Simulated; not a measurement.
# Hf_Mg (+1) in a 72-atom cell of MgF2 (P4_2/mnm), part 2 of 2

One charge state (+1) of a substitutional impurity in MgF2 (P4_2/mnm), run in a cell of 72 host atoms with 1 Mg taken out and 1 Hf put in.

Plane-wave PAW DFT, PBEsol; relaxation and single points of a defect supercell at fixed charge in a uniform background.

So far: The starting structure; Relaxing the atoms, PBEsol.

## (3) Single point on the relaxed structure

Level of this step: plane-wave PAW DFT, PBEsol; single point of a charged defect supercell on the structure relaxed with PBEsol; PAW set soft_1.

Defect states can disperse in a cell of this size, so the energy is taken again at a 2×2×2 shifted mesh, on the relaxed structure. This run also reports how far each state near the gap is spread, and the spin density at the nuclei.

The sampling is now a 2×2×2 shifted mesh.

The input, qp1_M1.point/input.yaml:

```yaml
crystal:
  checkpoint: "../qp1_M1.relax.run"
  host: checkpoint
total_charge: 1
basis:
  ecutwfc: 420
  xc_grid: 2
hamiltonian:
  xc: pbesol
  pseudopotentials: { kind: paw, paw: { folder: soft_1 }, xc_functional: pbe }
kpoints:
  mp_grid: { grid: [2, 2, 2], shift: [0.5, 0.5, 0.5] }
magnetization:
  spin_polarized: true
  initial_magnetization: 1
  spin_locking: { lock_magnetization: hard }
scf:
  occupations: { method: fermi_dirac, width: 0.01 }
  max_iter: 80
output:
  forces: true
  eigenvalues: true
  charged_corrections:
    epsilon: [2.03, 2.03, 2.06]
    static_epsilon: [5.73, 5.73, 4.84]
    defect_position: [0.5, 0.5, 0.666667]
  eigenstates: { localisation: true }
  populations: true
  efg: {}
checkpoint:
  read: "../qp1_M1.relax.run"
  write: "../qp1_M1.point.run"
  compress: false
  write_wavefunctions: false
  write_every: 100000
```

Started as:

```
dft run input.yaml --threads 4 --pin off --max-ram 15073MiB --backend cpu --events-out ev --progress --plain --runs-dir out
```

Numbers of over 12 decimals in the logs are rounded to 6 here.

The program printed:

```text
[...]
crystal.checkpoint: the structure is that of <dir>, a `relax` run, at its step 5: its result, under pbesol at a charge of 1 e; 72 atoms read, 0 with a starting moment; crystal.structure_sha256 for this input is
Hf: output.efg is read without spin–orbit coupling, which moves field gradients at and beside such atoms by some per cent and up to a factor of two; PAW files take it under magnetization.noncollinear and magnetization.spin_orbit
[...]
Crystal: 72 atoms, lattice volume = 791.292 Å³
Basis set: ecut = 420 eV, 15483 PW (Γ), exchange–correlation on 128×128×128 points (8 copies of the dense FFT grid, shifted against one another)
Bands: 368, of which v1, the nominal top of the filled ones, is band 296 counted from 1 (295 counted from 0)
Symmetry: 1 space group operations
[...]
k-points: 4 of 8 (time reversal used)
[...]
Starting moments: Σ|m| = 1 μB on 72 of 72 sites; this step starts from the density that it was given
[...]
SCF iter   5: F=-98122.005690 eV  HF=-98122.005690 eV  |F-HF|=1.03e-8  |Δ(HF+E_count)|=   1.21e-9  Δρ=7.99e-7 (↑7.44e-7 ↓7.99e-7)  dr2=1.17e-8  dr2_m=1.12e-10  M=1.000 μB ∫|m|=1.048 μB  ethr=1.20e-11  ⟨swp⟩=4.0  Hψ=7528  notcnv=0
SCF 1 converged in 5 iterations: F = -98122.005690 eV  dr2 = 1.17e-8
[...]
SCF converged after 5 iterations
Magnetization: 1.0000 μB (296.0000 up, 295.0000 down)
Absolute magnetization: 1.0609 μB (∫|ρ↑−ρ↓|, with the PAW one-centre terms)
[...]
Per-site moments (μB) at R_I (Å): [(3.847851591070331e-5, 0.819807), (2.2548812486137704e-5, 0.812945), (0.000205626, 0.825319), [... 69 left out ...]
Free energy (F): -98122.005690 eV
[...]
Internal energy: -98122.005690 eV  (E = F + TS)
E sigma→0 (E₀):  -98122.005690 eV
Fermi energy:    9.089050 (↑ 9.089050, ↓ 6.154058) eV
[...]
--- Forces (eV/Å), atoms counted from 1 ---
  atom   1  Mg    -0.00634730    -0.00841672    -0.00009545
  atom   2  Mg    -0.00024999     0.00037850    -0.00220954
  [... 12 atoms left out ...]
  atom  15  F     -0.00715849    -0.00443302     0.00263361
  [... 12 atoms left out ...]
  atom  28  F      0.00982591    -0.00940553     0.00888374
  [... 5 atoms left out ...]
  atom  34  F      0.00957590    -0.01147760    -0.01009129
  [... 13 atoms left out ...]
  atom  48  F     -0.00728015     0.01148134     0.00889746
  [... 2 atoms left out ...]
  atom  51  F      0.00434627    -0.00136127     0.00022349
  [... 2 atoms left out ...]
  atom  54  F     -0.01169690     0.00920234    -0.01046255
  [... 1 atom left out ...]
  atom  56  Mg     0.00202255     0.00099866     0.01704595
  [... 5 atoms left out ...]
  atom  62  Mg    -0.00183374    -0.00037172    -0.01774849
  [... 5 atoms left out ...]
  atom  68  Hf     0.00014483     0.00033678     0.00063759
  [... 2 atoms left out ...]
  atom  71  F      0.00623797     0.00504272    -0.00205596
  [... 1 atom left out ...]
  max |Σ_I F_I| component: 4.03e-6 eV/Å
--- PAW observables at the nuclei: V_zz in 10²¹ V/m², potentials from the cell's mean, atoms counted from 1 ---
  [... 28 lines on atoms farther from the defect left out ...]
  atom  15  F  V_zz =    -4.535567   η = 0.4822   by run symmetry: allowed
            electrostatic potential = -734.586686 V   contact ρ = 3115.490542 e/Å³   contact ρ_s (e/Å³): all electrons +0.068007, valence +0.059168
  [... 24 lines on atoms farther from the defect left out ...]
  atom  28  F  V_zz =    -3.934166   η = 0.9784   by run symmetry: allowed
[...]
atom  34  F  V_zz =    -3.934396   η = 0.9783   by run symmetry: allowed
[...]
atom  48  F  V_zz =    -3.933493   η = 0.9777   by run symmetry: allowed
[...]
atom  51  F  V_zz =    -4.547879   η = 0.3106   by run symmetry: allowed
[...]
atom  54  F  V_zz =    -3.934121   η = 0.9773   by run symmetry: allowed
[...]
atom  56  Mg V_zz =    -0.376895   η = 0.1231   by run symmetry: allowed
[...]
atom  62  Mg V_zz =    -0.377146   η = 0.1154   by run symmetry: allowed
[...]
atom  68  Hf V_zz =   -11.844029   η = 0.5049   by run symmetry: allowed
[...]
atom  71  F  V_zz =    -4.535091   η = 0.4827   by run symmetry: allowed
[...]
F Makov-Payne    = n/a  (the rows are of the electrons' constant alone; dft place-levels tells what screens the charge)
[...]
--- Band table (eV; the first three rows and the last of 8) ---
[...]
[... further k-points left out ...]
--- Löwdin populations: 72 sites ---
  site symbol       q [e]    m [muB]
     0     Mg      8.3426     0.0002
     1     Mg      8.3415     0.0001
  [... 12 atoms left out ...]
    14      F      7.5562    -0.0051
  [... 12 atoms left out ...]
    27      F      7.5981     0.0113
  [... 5 atoms left out ...]
    33      F      7.5981     0.0113
  [... 13 atoms left out ...]
    47      F      7.5980     0.0113
  [... 2 atoms left out ...]
    50      F      7.7705     0.0033
  [... 2 atoms left out ...]
    53      F      7.5980     0.0113
  [... 1 atom left out ...]
    55     Mg      8.3473     0.0107
  [... 5 atoms left out ...]
    61     Mg      8.3473     0.0107
  [... 5 atoms left out ...]
    67     Hf     24.7089     0.8972
  [... 2 atoms left out ...]
    70      F      7.5562    -0.0051
  [... 1 atom left out ...]
  spilling = 0.004073 (of n_electrons = 591.000000)
```

Wall time 3.1 min (4 threads of Arm Neoverse V1, shared host); peak memory 5.5 GiB; 12 min of CPU time.

The column dr2 measures how far the density is from self-consistency, as an energy; F and HF (Harris–Foulkes) agree once it is small.

Under PBEsol at a 2×2×2 shifted mesh the largest force component on this structure is 0.02 eV/Å.

From eigenstates.tsv, first k-point; energies on the run's zero. The participation number counts the atoms that a state is spread over, of 72; bands count from 0.

| spin | band | energy (eV) | occupation | participation | largest share on | share |
| --- | --- | --- | --- | --- | --- | --- |
| down | 289 | 2.252 | 1.00 | 27.5 | F35 | 0.05 |
| down | 290 | 2.260 | 1.00 | 30.0 | F40 | 0.06 |
| down | 291 | 2.314 | 1.00 | 34.2 | F17 | 0.05 |
| down | 292 | 2.330 | 1.00 | 21.3 | F4 | 0.08 |
| down | 293 | 2.377 | 1.00 | 19.4 | F6 | 0.07 |
| down | 294 | 2.540 | 1.00 | 34.9 | F4 | 0.05 |
| down | 295 | 9.768 | 0.00 | 2.4 | Hf68 | 0.63 |
| down | 296 | 9.900 | 0.00 | 15.8 | Hf68 | 0.22 |
| down | 297 | 10.018 | 0.00 | 2.2 | Hf68 | 0.66 |
| down | 298 | 10.323 | 0.00 | 5.6 | Hf68 | 0.41 |
| down | 299 | 11.246 | 0.00 | 49.9 | Hf68 | 0.04 |
| up | 290 | 2.259 | 1.00 | 29.8 | F40 | 0.06 |
| up | 291 | 2.313 | 1.00 | 34.0 | F17 | 0.05 |
| up | 292 | 2.330 | 1.00 | 21.3 | F4 | 0.08 |
| up | 293 | 2.376 | 1.00 | 19.3 | F6 | 0.07 |
| up | 294 | 2.539 | 1.00 | 34.7 | F4 | 0.05 |
| up | 295 | 8.714 | 1.00 | 2.7 | Hf68 | 0.60 |
| up | 296 | 9.463 | 0.00 | 2.2 | Hf68 | 0.65 |
| up | 297 | 9.520 | 0.00 | 2.4 | Hf68 | 0.63 |
| up | 298 | 10.075 | 0.00 | 59.4 | Hf68 | 0.06 |
| up | 299 | 11.195 | 0.00 | 48.3 | Hf68 | 0.05 |
| up | 300 | 11.283 | 0.00 | 54.2 | F35 | 0.03 |

Under PBEsol at the first k-point of a 2×2×2 shifted mesh, the highest filled state is spin up, spread over 3 of 72 atoms, and the lowest empty one, 0.75 eV above it, is spin up, spread over 2 of 72 atoms.

Valence electrons by atom (Löwdin), nearest atoms first, with the excess over far atoms of the same element, which can also hold differences between inequivalent host sites (the log counts sites from 0):

| atom | distance from the centre (Å) | electrons | excess |
| --- | --- | --- | --- |
| Hf68 | 0.01 | 24.709 | - |
| F71 | 2.02 | 7.556 | -0.219 |
| F15 | 2.03 | 7.556 | -0.218 |
| F54 | 2.10 | 7.598 | -0.177 |
| F48 | 2.11 | 7.598 | -0.177 |
| F34 | 2.11 | 7.598 | -0.177 |
| F28 | 2.11 | 7.598 | -0.177 |
| Mg56 | 3.16 | 8.347 | 0.005 |

The largest moments in the atoms' spheres: Hf68 0.29, F54 0.01, F34 0.01, F28 0.01, F48 0.01, F71 0.00 μB.

Isotropic hyperfine couplings from the contact spin densities (Fermi contact term with core polarisation, no dipolar part), the largest:

| atom | isotope | distance from the centre (Å) | contact spin density (e/Å³) | A (MHz) |
| --- | --- | --- | --- | --- |
| Hf68 | 177Hf | 0.01 | 10.1 | 270.4 |
| F28 | 19F | 2.11 | 0.135 | 84.4 |
| F34 | 19F | 2.11 | 0.135 | 84.4 |
| F54 | 19F | 2.10 | 0.135 | 84.2 |
| F48 | 19F | 2.11 | 0.135 | 84.2 |
| F51 | 19F | 3.48 | 0.127 | 79.4 |
| F35 | 19F | 3.49 | 0.127 | 79.0 |
| F53 | 19F | 3.48 | 0.126 | 78.7 |
| F33 | 19F | 3.49 | 0.126 | 78.7 |
| F15 | 19F | 2.03 | 0.0680 | 42.4 |

From the caveats of place-levels on the PBEsol run of this state at a 2×2×2 shifted mesh, each cut to its opening words:

- charge +1 (1 μB): its alignment with the host at atomic sites is doubtful: the mean over the far sites moves by +0.0619 eV from their farther parts to their nearer, more than [...]
- charge +1 (1 μB): its displacements don't fall off away from the defect: farther atoms stand 0.019 Å off the host's places
- charge +1 (1 μB): flagged: stability check not made

## (4) Outcome

```json
{"charge": "+1", "total moment": "1.00 μB, locked in the input", "energy gained in the first finished relaxation of this state as set up": "1.55 eV, from the randomly displaced start", "largest displacement from the ideal sites": "0.14 Å", "neighbours of Hf68": "F 2.03, F 2.03, F 2.11, F 2.11, F 2.11, F 2.11 Å", "correction by place-levels, image charge and alignment (PBEsol)": "0.77 eV", "move of Hf68 off its site": "0.00 Å", "highest filled state at the first k-point": "spin up, spread over 3 of 72 atoms", "lowest empty state at the first k-point": "0.75 eV above it, spin up, spread over 2 of 72 atoms", "largest contact hyperfine coupling": "270 MHz (177Hf, Hf68)"}
```

What this shows: At charge +1 the cell relaxes by 1.55 eV from its start (a figure that depends in part on that start) in its first finished relaxation; after the last one (PBEsol) atoms stand up to 0.14 Å from the ideal sites; at the first k-point the highest filled state is spread over 3 of 72 atoms and the lowest empty one lies 0.75 eV above it. place-levels (PBEsol) holds charge +1 at 1 μB, and puts (+2/+1) at 4.69 eV and (+1/0) at 6.61 eV above the valence top, with a gap of 6.89 eV. The energy fell by 1.547 eV from the randomly displaced start; against the sites as typed, F54 ends farthest off, by 0.14 Å, once the mean shift is taken out. Against a neutral run at the same places, place-levels reads the difference in charge as narrow (1.25 Å where it is widest against the cell, wide from 1.59 Å); the carrier so read can be that of either run. Keep in mind: PBEsol makes the gap too small and tends to spread out bound carriers; spin–orbit coupling, which can matter with heavy atoms, is left out.

[Logs are printed without paths, hosts, clocks, repeated set-up lines and the standing remarks that a program may print on its own settings, such as how far it seeks lower states.]

[Hosts, paths, dates, database ids (printed as entryN), source tags and the programs' standing remarks are cut or masked in the printed files.]

[A defect's name tells the site on which it was built; relaxed atoms can leave that site.]

[For some hosts the program warned that the k-mesh of the response run may be too coarse for force constants and the static dielectric constant; such warnings are not shown here.]
